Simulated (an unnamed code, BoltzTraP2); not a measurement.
# Carriers in PbSe, part 2 of 4

Aim: where do the bands of PbSe have their extrema, how heavy are electrons and holes, and what Seebeck coefficient follows?

unnamed code; DFT LDA, scalar-relativistic, plane waves, PAW.

So far, gap on the ground-state mesh (eV): step 2 (a first look on a coarse mesh) 1.47; step 3 (relaxing cell and atoms, k-mesh 6×6×6) 1.59.

**4. Relaxing the structure**

Gaps and masses hang on the geometry, which is therefore relaxed at this level first.

input.yaml

```yaml
crystal:
  lattice:
    - [4.2815237665, 0.0049181079, 9.48717e-05]
    - [-0.0050814279, 4.2806490649, 0.0034707609]
    - [-2.1379627989, -2.133348543, 11.9524673138]
  atoms:
    - { symbol: Pb, position: [0.1839099755, 0.2009648252, 0.3864868757] }
    - { symbol: Pb, position: [0.7986967914, 0.8135949976, 0.6145012797] }
    - { symbol: Se, position: [0.6815601699, 0.6993386344, 0.3824777831] }
    - { symbol: Se, position: [0.2997250632, 0.3162565427, 0.6185120616] }
kpoints:
  mp_grid: { grid: [6, 6, 6] }
hamiltonian:
  xc: lda
scf:
  occupations: { method: gaussian, width: 0.02 }
output:
  forces: true
  stress: true
  eigenvalues: true
  write_density: true
  write_potential: true
  elf: true
  volumetric_format: npy
relax:
  adjacent_minimum: "off"
  f_tol: 0.005
  max_steps: 80
  cell: { stress_tol: 0.05 }
```

On the command line:

```sh
$ dft run input.yaml --threads 2 --pin off --max-ram 5120MiB --backend cpu --events-out ev --progress --plain --runs-dir out
```

Numbers of over 12 decimals in the logs are rounded to 6 here.

Log:

```text
[...]
Crystal: 4 atoms, lattice volume = 219.094 Å³
Basis set: ecut = 420 eV, 4259 PW (Γ)
Bands: 36, of which v1, the nominal top of the filled ones, is band 30 counted from 1 (29 counted from 0)
Symmetry: 1 space group operations
[...]
k-points: 112 of 216 (time reversal used)
[...]
SCF iter   1: F=—  HF=-33972.719967 eV  |F-HF|=—  |Δ(HF+E_count)|=         —  Δρ=3.50e-3  dr2=3.92e-2  ethr=1.77e-3  ⟨swp⟩=8.4  Hψ=19103  notcnv=0  defer=1
[...]
SCF iter   7: F=-33972.708777 eV  HF=-33972.708777 eV  |F-HF|=3.59e-9  |Δ(HF+E_count)|=   1.07e-7  Δρ=2.78e-6  dr2=2.63e-8  ethr=1.67e-10  ⟨swp⟩=13.3  Hψ=32247  notcnv=0
SCF 1 converged in 7 iterations: F = -33972.708777 eV  dr2 = 2.63e-8
[...]
relax step   1: F+E_penalty+E_count = -33972.70877716 eV  Δ(F+E_penalty+E_count) = +0.000e0 eV  max|allowed force component| = 1.351e-2 eV/Å  Δτ_max = 0.0000 Å  P = -0.049 GPa  Ω = 219.094 Å³  (7 SCF iters, dr2 threshold 1.00e-7 eV, accepted)
Crystal: 4 atoms, lattice volume = 218.651 Å³
Basis set: ecut = 420 eV, 4227 PW (Γ)
[...]
SCF iter   6: F=-33972.708951 eV  HF=-33972.708951 eV  |F-HF|=6.40e-10  |Δ(HF+E_count)|=   2.43e-8  Δρ=1.22e-6  dr2=3.60e-9  ethr=1.90e-11  ⟨swp⟩=7.6  Hψ=25667  notcnv=0
SCF 2 converged in 6 iterations: F = -33972.708951 eV  dr2 = 3.60e-9
[...]
relax step   2: F+E_penalty+E_count = -33972.70895141 eV  Δ(F+E_penalty+E_count) = -1.743e-4 eV  max|allowed force component| = 5.506e-3 eV/Å  Δτ_max = 0.0074 Å  P = +0.022 GPa  Ω = 218.651 Å³  energy of the carried Pulay correction = +3.361e-5 eV  (6 SCF iters, dr2 threshold 1.14e-8 eV, accepted)
Crystal: 4 atoms, lattice volume = 218.764 Å³
[...]
SCF iter   6: F=-33972.708956 eV  HF=-33972.708956 eV  |F-HF|=4.51e-10  |Δ(HF+E_count)|=   1.00e-9  Δρ=2.35e-7  dr2=5.27e-10  ethr=3.16e-12  ⟨swp⟩=7.4  Hψ=21433  notcnv=0
SCF 3 converged in 6 iterations: F = -33972.708956 eV  dr2 = 5.27e-10
relax step   3: F+E_penalty+E_count = -33972.70895624 eV  Δ(F+E_penalty+E_count) = -4.828e-6 eV  max|allowed force component| = 2.103e-3 eV/Å  Δτ_max = 0.0011 Å  P = -0.003 GPa  Ω = 218.764 Å³  energy of the carried Pulay correction = +2.504e-5 eV  (6 SCF iters, dr2 threshold 1.89e-9 eV, accepted)
[...]
SCF iter   1: F=—  HF=-33972.708958 eV  |F-HF|=—  |Δ(HF+E_count)|=         —  Δρ=1.52e-6  dr2=1.88e-9  ethr=1.64e-7  ⟨swp⟩=3.9  Hψ=29368  notcnv=0
eigensolver tolerance schedule: the retry pair's looser diagonalisation over-reported the residual by 52441.62 of it (diagonalisation noise at an unbounded share of the residual, at the tolerance the schedule requests for it); recorded, not acted on — ethr = c·dr2/N_el stays at c = 1.0e-1
SCF iter   2: F=—  HF=-33972.708933 eV  |F-HF|=—  |Δ(HF+E_count)|=   2.48e-5  Δρ=5.97e-7  dr2=5.01e-10  ethr=3.13e-12  ⟨swp⟩=4.0  Hψ=11655  notcnv=0
[...]
SCF iter   5: F=-33972.708933 eV  HF=-33972.708933 eV  |F-HF|=2.18e-11  |Δ(HF+E_count)|=  2.18e-11  Δρ=6.14e-8  dr2=4.13e-12  ethr=1.00e-12  ⟨swp⟩=6.8  Hψ=18417  notcnv=0
SCF 4 converged in 5 iterations: F = -33972.708933 eV  dr2 = 4.13e-12
relax step   4: F+E_penalty+E_count = -33972.70893307 eV  Δ(F+E_penalty+E_count) = +2.317e-5 eV  max|allowed force component| = 2.103e-3 eV/Å  Δτ_max = 0.0000 Å  P = -0.003 GPa  Ω = 218.764 Å³  stress off target by 5.24e-3 GPa  SCF on the basis re-selected at this cell (its energy is not comparable with the rows above)  (5 SCF iters)
[...]
WARN: The output density's exchange-correlation potential varies sharply where the density is thin. Do not read a vacuum level from v_tot or v_xc, or from such a field of the output density. On a cell that repeats whose density bears no net charge and no dipole along the vacuum's axis use v_es (v_loc + v_h of the components); under efield.dipole_correction with no amplitude use v_es + v_field, which holds any externa [...]
SCF converged after 5 iterations
Free energy (F): -33972.708933 eV
[...]
Internal energy: -33972.708933 eV  (E = F + TS)
E sigma→0 (E₀):  -33972.708933 eV
Fermi energy:    2.779364 eV
[...]
--- Forces (eV/Å), atoms counted from 1 ---
  atom   1  Pb    -0.00031105     0.00052494     0.00172717
  atom   2  Pb    -0.00210299     0.00135761    -0.00167661
  atom   3  Se     0.00102180    -0.00075954     0.00034291
  atom   4  Se     0.00139261    -0.00112374    -0.00039268
  max |Σ_I F_I| component: 7.89e-7 eV/Å
--- Stress (GPa, compression-positive) ---
       -0.002749      -0.000022      -0.001419
       -0.000022      -0.002059       0.000464
       -0.001419       0.000464      -0.004362
  P = ⅓ Tr σ = -0.0031 GPa (-0.031 kbar)
--- Band table (eV; the first three rows and the last of 112) ---
  k-point 0: bands = [... 26 lower, -0.6262, 0.4696, 0.4700, 1.5428, 3.9918, 6.0046, 6.4522, 7.2118, ... 2 higher]
  k-point 1: bands = [... 26 lower, -0.6262, 0.4696, 0.4700, 1.5422, 3.9703, 6.1254, 6.4522, 7.2118, ... 2 higher]
  k-point 2: bands = [... 26 lower, -0.6262, 0.4696, 0.4700, 1.5410, 3.9303, 6.4521, 6.4522, 7.1844, ... 2 higher]
  k-point 111: bands = [... 26 lower, -1.0845, -1.0845, 0.5035, 0.5039, 5.7435, 5.7585, 7.0769, 7.1010, ... 2 higher]
--- Relaxed structure (3 steps of the walk, 3 accepted, 1 SCFs on fresh bases) ---
[...]
cell:  # Å, volume = 218.7639 Å³
    - [4.278044, 0.00499313, -2.0725807631249586e-5]
    - [-0.00499921, 4.277885, 0.00351714]
    - [-2.136587, -2.131880, 11.951916]
  atoms:
    - { symbol: Pb, position: [0.183792, 0.200704, 0.386011] }
    - { symbol: Pb, position: [0.798625, 0.814005, 0.614978] }
    - { symbol: Se, position: [0.681972, 0.699552, 0.383066] }
    - { symbol: Se, position: [0.299503, 0.315893, 0.617923] }
```

Elapsed: 2.1 min, on 2 threads of Intel Xeon Platinum 8259CL at 2.50GHz (Skylake/Cascade Lake), shared host; peak memory 0.95 GiB; 4.1 min of CPU time.

The steps of the relaxation:

| step | energy less that of the first step (eV) | largest force component (eV/Å) | pressure (GPa) | volume (Å³) |
| --- | --- | --- | --- | --- |
| 1 | 0.0000 | 0.0135 | -0.05 | 219.09 |
| 2 | -0.0002 | 0.0055 | 0.02 | 218.65 |
| 3 | -0.0002 | 0.0021 | 0.00 | 218.76 |
| 4* | -0.0002 | 0.0021 | 0.00 | 218.76 |

Relaxation steps marked * repeat the geometry before them on a plane-wave basis chosen anew for their cell, so energy and pressure can jump there.

| cell as run | before | after | change |
| --- | --- | --- | --- |
| a (Å) | 4.282 | 4.278 | -0.1 % |
| b (Å) | 4.281 | 4.278 | -0.1 % |

Numbers from this step:

* free energy: -33972.7089 eV
* pressure: -0.003057 GPa
* volume per atom: 54.69 Å³
* CBM k: -0.5, 0, -0.5
* gap on the ground-state mesh: 1.606 eV
* direct gap on the ground-state mesh: 1.606 eV

Electrostatic potential energy in the ca plane at fractional y = 0.201, with atoms of Pb within 0.2 Å of it. With pseudopotentials it is smooth inside the atoms' cores, unlike the true potential.

Ten even steps from '0' (-34 eV) to '9' (7 eV), each cell a mean:
```
99999999998765689999999999999999999
99999999999988899999999999999999999
99999999999999999999999999999999999
99999999999999999999999999999999999
99999999999999999999999999999999999
99999999999998889999877899999999999
99999999999876568998544689999999999
99999999998720015886444479999999999
99999999997300003885454589999999999
99999999996102103886444699999999999
99999999986101005898667899999999999
99999999997300047999989999999999999
```
Columns run along c (12.3 Å; values clipped at the 3rd and 97th percentile), rows up along a (4.3 Å). Atoms in or near the plane, at fractional coordinates: Pb at (0.39, 0.18).

ELF in the ca plane at fractional y = 0.201, with atoms of Pb within 0.2 Å of it. It is the smooth field of the valence electrons, not physical close to the nuclei.

Ten even steps from '0' (0.00) to '9' (0.80), each cell a mean:
```
00000001245544431123332111000000000
00000000012332210001111111000000000
00000000000111100000111111000000000
00000000000000000001122211000000000
00000000000001100012456542100000000
00000000000122221136899876310000000
00000000012344442258999998521000000
00000000134554443379978998521000000
00000001355531134379878998420000000
00000002566510024379999986210000000
00000013566520143368999853100000000
00000002566544443246776421000000000
```
Columns run along c (12.3 Å), rows up along a (4.3 Å). Atoms in or near the plane, at fractional coordinates: Pb at (0.39, 0.18).

Valence density in the ca plane at fractional y = 0.201, with atoms of Pb within 0.2 Å of it. It is the smooth field of the valence electrons, not physical close to the nuclei.

Values in e/Å³, 7 rows by 16 columns, each cell a mean:
```
0.0 0.0 0.0 0.0 0.1 0.3 0.3 0.1 0.1 0.1 0.1 0.0 0.0 0.0 0.0 0.0
0.0 0.0 0.0 0.0 0.0 0.1 0.1 0.0 0.0 0.1 0.1 0.0 0.0 0.0 0.0 0.0
0.0 0.0 0.0 0.0 0.0 0.0 0.1 0.0 0.1 0.1 0.2 0.1 0.0 0.0 0.0 0.0
0.0 0.0 0.0 0.0 0.0 0.1 0.3 0.2 0.2 0.6 0.7 0.2 0.0 0.0 0.0 0.0
0.0 0.0 0.0 0.0 0.1 1.0 2.8 0.7 0.4 3.1 2.5 0.2 0.0 0.0 0.0 0.0
0.0 0.0 0.0 0.0 0.2 3.2 7.2 1.3 0.4 1.9 1.2 0.2 0.0 0.0 0.0 0.0
0.0 0.0 0.0 0.0 0.2 1.9 3.0 0.5 0.2 0.4 0.3 0.1 0.0 0.0 0.0 0.0
```
Columns run along c (12.3 Å), rows up along a (4.3 Å). Atoms in or near the plane, at fractional coordinates: Pb at (0.39, 0.18).

**5. Tight relaxation**

The runs that follow take small differences, which need a base closer to rest than an ordinary relaxation gives.

input.yaml

```yaml
crystal:
  lattice:
    - [4.2780438305, 0.0049931302, -2.07258e-05]
    - [-0.0049992104, 4.2778848791, 0.0035171376]
    - [-2.1365868678, -2.1318804439, 11.9519155355]
  atoms:
    - { symbol: Pb, position: [0.1837920006, 0.200703827, 0.3860106588] }
    - { symbol: Pb, position: [0.7986247657, 0.8140054756, 0.6149779769] }
    - { symbol: Se, position: [0.6819717724, 0.6995524065, 0.383066074] }
    - { symbol: Se, position: [0.2995034614, 0.3158932907, 0.6179232903] }
kpoints:
  mp_grid: { grid: [6, 6, 6] }
hamiltonian:
  xc: lda
scf:
  occupations: { method: fixed }
output:
  forces: true
  stress: true
  eigenvalues: true
relax:
  adjacent_minimum: "off"
  f_tol: 0.001
  max_steps: 60
  cell: { stress_tol: 0.01 }
```

Log:

```text
[...]
Crystal: 4 atoms, lattice volume = 218.764 Å³
Basis set: ecut = 420 eV, 4227 PW (Γ)
Bands: 36, of which v1, the nominal top of the filled ones, is band 30 counted from 1 (29 counted from 0)
Symmetry: 1 space group operations
[...]
k-points: 112 of 216 (time reversal used)
[...]
cell:  # Å, volume = 218.7160 Å³
    - [4.277950, 0.00499008, -0.000101974]
    - [-0.00500229, 4.277944, 0.00355519]
    - [-2.136766, -2.131800, 11.949418]
  atoms:
    - { symbol: Pb, position: [0.183742, 0.200825, 0.386037] }
    - { symbol: Pb, position: [0.798228, 0.814234, 0.614952] }
    - { symbol: Se, position: [0.682201, 0.699343, 0.383007] }
    - { symbol: Se, position: [0.299721, 0.315754, 0.617982] }
[key lines of the parts left out:]
SCF converged after 6 iterations
Free energy (F): -33972.708938 eV
Fermi energy:    1.977317 eV
P = ⅓ Tr σ = -0.0006 GPa (-0.006 kbar)
```

It took 2.6 min on 2 threads; peak memory 0.93 GiB; 5.1 min of CPU time.

Little changed from the start: no atom moved by 0.005 Å and no cell edge by 0.1 %.

This step gave:

```yaml
pressure: -5.95e-4 GPa
volume_per_atom: 54.68 Å³
vbm_k: -0.5, 0, 0
cbm_k: 0, -0.5, 0.3333
```

**6. Bands over the whole zone**

Transport needs the bands over the whole zone. They are solved at fixed density on 8×8×8 points, with empty bands.

input.yaml

```yaml
crystal:
  lattice:
    - [4.2779499317, 0.0049900817, -0.000101974]
    - [-0.0050022852, 4.2779444621, 0.0035551896]
    - [-2.1367655478, -2.1318004441, 11.9494183236]
  atoms:
    - { symbol: Pb, position: [0.1837421476, 0.2008247088, 0.3860367101] }
    - { symbol: Pb, position: [0.7982278709, 0.8142337417, 0.6149519906] }
    - { symbol: Se, position: [0.6822012664, 0.6993430087, 0.3830069434] }
    - { symbol: Se, position: [0.2997207152, 0.3157535407, 0.6179823559] }
kpoints:
  mp_grid: { grid: [6, 6, 6] }
  band_path:
    path:
      - [[0.0, 0.0, 0.0], [0.51601636, -5.63e-06, -0.25800818]]
      - [[0.48399176, -5.28e-06, -0.74199588], [8.12e-06, 0.0, -0.50000406], [0.0, 0.0, 0.0], [8.12e-06, 0.5, -0.50000406], [0.49986136, 0.49999454, -0.74993068]]
      - [[0.50014676, 0.49999454, -0.25007338], [0.0, 0.5, 0.0], [0.0, 0.0, 0.0]]
      - [[0.50000406, 0.49999454, -0.50000203], [0.0, 0.0, 0.0], [0.50000406, -5.46e-06, -0.50000203]]
    npoints: 8
hamiltonian:
  xc: lda
scf:
  occupations: { method: gaussian, width: 0.01 }
  n_extra_bands: 10
output:
  eigenvalues: true
  boltztrap: { nscf_kmesh: [8, 8, 8] }
checkpoint:
  read: start.run
  write: ck
  compress: false
  write_wavefunctions: false
  write_every: 100000
```

Log:

```text
[...]
Crystal: 4 atoms, lattice volume = 218.716 Å³
Basis set: ecut = 420 eV, 4227 PW (Γ)
Bands: 40, of which v1, the nominal top of the filled ones, is band 30 counted from 1 (29 counted from 0)
Symmetry: 1 space group operations
[...]
k-points: 112 of 216 (time reversal used)
[...]
SCF iter   3: F=-33972.708938 eV  HF=-33972.708938 eV  |F-HF|=5.82e-11  |Δ(HF+E_count)|=  6.55e-11  Δρ=1.74e-7  dr2=1.04e-10  ethr=1.00e-12  ⟨swp⟩=1.0  Hψ=9408  notcnv=0
SCF 1 converged in 3 iterations: F = -33972.708938 eV  dr2 = 1.04e-10
[...]
NSCF: frozen V_eff on 76 k-points
[...]
SCF converged after 3 iterations
Free energy (F): -33972.708938 eV
[...]
Internal energy: -33972.708938 eV  (E = F + TS)
E sigma→0 (E₀):  -33972.708938 eV
Fermi energy:    2.780443 eV
[...]
--- Band table (eV; the first three rows and the last of 112) ---
  k-point 0: bands = [... 26 lower, -0.6256, 0.4707, 0.4707, 1.5425, 3.9950, 6.0069, 6.4531, 7.2137, ... 6 higher]
  k-point 1: bands = [... 26 lower, -0.6256, 0.4707, 0.4707, 1.5419, 3.9735, 6.1279, 6.4530, 7.2138, ... 6 higher]
  k-point 2: bands = [... 26 lower, -0.6256, 0.4707, 0.4707, 1.5407, 3.9334, 6.4529, 6.4550, 7.1854, ... 6 higher]
  k-point 111: bands = [... 26 lower, -1.0835, -1.0835, 0.5044, 0.5047, 5.7453, 5.7603, 7.0766, 7.1006, ... 6 higher]
```

Run time: 96 s. Hardware: 2 threads; peak memory 1.3 GiB; 3.2 min of CPU time.

The electronic bands at the labelled points (eV, zero at the Fermi level of the run; v1 is the highest filled band, c1 the lowest empty one):

| point | v4 | v3 | v2 | v1 | c1 | c2 | c3 | c4 |
| --- | --- | --- | --- | --- | --- | --- | --- | --- |
| Γ | -3.41 | -2.31 | -2.31 | -1.24 | 1.22 | 3.23 | 3.67 | 4.43 |
| halfway | -2.63 | -1.88 | -1.43 | -1.30 | 1.24 | 1.88 | 2.62 | 3.01 |
| C | -1.81 | -1.71 | -0.90 | -0.71 | 0.71 | 0.90 | 1.66 | 1.76 |
| jump to C2 | -1.81 | -1.71 | -0.90 | -0.71 | 0.71 | 0.90 | 1.66 | 1.76 |
| halfway | -2.71 | -1.92 | -1.41 | -1.40 | 1.17 | 2.05 | 2.76 | 3.14 |
| Y2 | -3.41 | -2.31 | -2.31 | -1.24 | 1.13 | 3.67 | 4.04 | 4.22 |
| halfway | -3.41 | -2.31 | -2.31 | -1.24 | 1.17 | 3.49 | 3.67 | 4.43 |
| Γ | -3.41 | -2.31 | -2.31 | -1.24 | 1.22 | 3.23 | 3.67 | 4.43 |
| halfway | -2.67 | -1.90 | -1.42 | -1.35 | 1.23 | 1.96 | 2.69 | 3.08 |
| M2 | -1.76 | -1.76 | -0.80 | -0.80 | 0.80 | 0.81 | 1.70 | 1.70 |
| halfway | -2.77 | -2.77 | -2.22 | -2.22 | 2.24 | 2.25 | 3.28 | 3.28 |
| D | -3.86 | -3.86 | -2.28 | -2.28 | 2.97 | 2.98 | 4.31 | 4.31 |
| jump to D2 | -3.86 | -3.86 | -2.28 | -2.28 | 2.97 | 2.98 | 4.31 | 4.31 |
| halfway | -2.77 | -2.77 | -2.22 | -2.22 | 2.24 | 2.25 | 3.28 | 3.29 |
| A | -1.76 | -1.76 | -0.80 | -0.80 | 0.80 | 0.81 | 1.70 | 1.70 |
| halfway | -2.67 | -1.90 | -1.42 | -1.35 | 1.23 | 1.96 | 2.69 | 3.08 |
| Γ | -3.41 | -2.31 | -2.31 | -1.24 | 1.22 | 3.23 | 3.67 | 4.43 |
| jump to L2 | -3.86 | -3.86 | -2.28 | -2.28 | 2.96 | 2.98 | 4.30 | 4.32 |
| halfway | -3.16 | -1.90 | -1.71 | -0.84 | 1.14 | 1.92 | 1.96 | 3.30 |
| Γ | -3.41 | -2.31 | -2.31 | -1.24 | 1.22 | 3.23 | 3.67 | 4.43 |
| halfway | -2.67 | -1.90 | -1.42 | -1.35 | 1.23 | 1.96 | 2.69 | 3.08 |
| V2 | -1.76 | -1.76 | -0.80 | -0.80 | 0.80 | 0.81 | 1.70 | 1.70 |

The path shows a nearly direct (within 0.01 eV) gap of 1.06 eV (valence top between C2 and Y2, conduction bottom between Γ and M2).

**7. Locating the extrema**

An extremum need not lie on a mesh point. Small steps around each candidate give slope and curvature, and a Newton step moves towards the true extremum.

input.yaml, the sections that differ from step 6:

```yaml
kpoints:
  mp_grid: { grid: [6, 6, 6] }
output:
  eigenvalues: true
  eigenstates:
    kpoints:
      - [0.0, 0.375, -0.25]
      - [0.022372094, 0.37497384, -0.261174493]
      - [2.6096e-05, 0.397372066, -0.261148527]
      - [-5.33e-07, 0.375018592, -0.187508966]
      - [0.015837913, 0.390800941, -0.265784759]
      - [0.015801007, 0.359162063, -0.25001836]
      - [0.015819083, 0.374994649, -0.213713726]
      - [0.015819837, 0.374968355, -0.302089394]
      [... 87 more points cut here ...]
# crystal, hamiltonian, scf, checkpoint: as in step 6
```

Log:

```text
[...]
Crystal: 4 atoms, lattice volume = 218.716 Å³
Basis set: ecut = 420 eV, 4227 PW (Γ)
Bands: 40, of which v1, the nominal top of the filled ones, is band 30 counted from 1 (29 counted from 0)
Symmetry: 1 space group operations
[...]
k-points: 112 of 216 (time reversal used)
[...]
SCF iter   3: F=-33972.708938 eV  HF=-33972.708938 eV  |F-HF|=5.82e-11  |Δ(HF+E_count)|=  6.55e-11  Δρ=1.74e-7  dr2=1.04e-10  ethr=1.00e-12  ⟨swp⟩=1.0  Hψ=9408  notcnv=0
SCF 1 converged in 3 iterations: F = -33972.708938 eV  dr2 = 1.04e-10
[...]
SCF converged after 3 iterations
Free energy (F): -33972.708938 eV
[...]
Internal energy: -33972.708938 eV  (E = F + TS)
E sigma→0 (E₀):  -33972.708938 eV
Fermi energy:    2.780443 eV
[...]
--- Band table (eV; the first three rows and the last of 112) ---
  k-point 0: bands = [... 26 lower, -0.6256, 0.4707, 0.4707, 1.5425, 3.9950, 6.0069, 6.4531, 7.2137, ... 6 higher]
  k-point 1: bands = [... 26 lower, -0.6256, 0.4707, 0.4707, 1.5419, 3.9735, 6.1279, 6.4530, 7.2138, ... 6 higher]
  k-point 2: bands = [... 26 lower, -0.6256, 0.4707, 0.4707, 1.5407, 3.9334, 6.4529, 6.4550, 7.1854, ... 6 higher]
  k-point 111: bands = [... 26 lower, -1.0835, -1.0835, 0.5044, 0.5047, 5.7453, 5.7603, 7.0766, 7.1006, ... 6 higher]
```

It took 52 s on 2 threads; peak memory 0.94 GiB; 1.7 min of CPU time.

**8. Locating the extrema**

input.yaml, the sections that differ from step 7:

```yaml
output:
  eigenvalues: true
  eigenstates:
    kpoints:
      - [2.226e-06, 0.408447363, -0.258960589]
      - [0.00745959, 0.408438643, -0.262685419]
      - [1.0924e-05, 0.415904718, -0.262676764]
      - [2.048e-06, 0.408453561, -0.238130244]
      - [0.00528153, 0.413714344, -0.264222175]
      - [0.005269228, 0.403168051, -0.258966709]
      - [0.005275253, 0.408445579, -0.246865164]
      - [0.005275505, 0.408436815, -0.27632372]
      [... 87 more points cut here ...]
# crystal, kpoints, hamiltonian, scf, checkpoint: as in step 7
```

Log:

```text
[...]
Crystal: 4 atoms, lattice volume = 218.716 Å³
Basis set: ecut = 420 eV, 4227 PW (Γ)
Bands: 40, of which v1, the nominal top of the filled ones, is band 30 counted from 1 (29 counted from 0)
Symmetry: 1 space group operations
[...]
k-points: 112 of 216 (time reversal used)
[...]
--- Band table (eV; the first three rows and the last of 112) ---
  k-point 0: bands = [... 26 lower, -0.6256, 0.4707, 0.4707, 1.5425, 3.9950, 6.0069, 6.4531, 7.2137, ... 6 higher]
  k-point 1: bands = [... 26 lower, -0.6256, 0.4707, 0.4707, 1.5419, 3.9735, 6.1279, 6.4530, 7.2138, ... 6 higher]
  k-point 2: bands = [... 26 lower, -0.6256, 0.4707, 0.4707, 1.5407, 3.9334, 6.4529, 6.4550, 7.1854, ... 6 higher]
  k-point 111: bands = [... 26 lower, -1.0835, -1.0835, 0.5044, 0.5047, 5.7453, 5.7603, 7.0766, 7.1006, ... 6 higher]
[key lines of the parts left out:]
SCF converged after 3 iterations
Free energy (F): -33972.708938 eV
Fermi energy:    2.780443 eV
```

Elapsed: 51 s, on 2 threads; peak memory 0.94 GiB; 1.7 min of CPU time.

(Part 2 of 4 ends here.)

[Launcher and loader lines and one remark on files are left out of these logs.]

[Logs are printed without paths, hosts, clocks, repeated set-up lines and the standing remarks that a program may print on its own settings, such as how far it seeks lower states.]

[Hosts, paths, dates, database ids (printed as entryN), source tags and the programs' standing remarks are cut or masked in the printed files.]
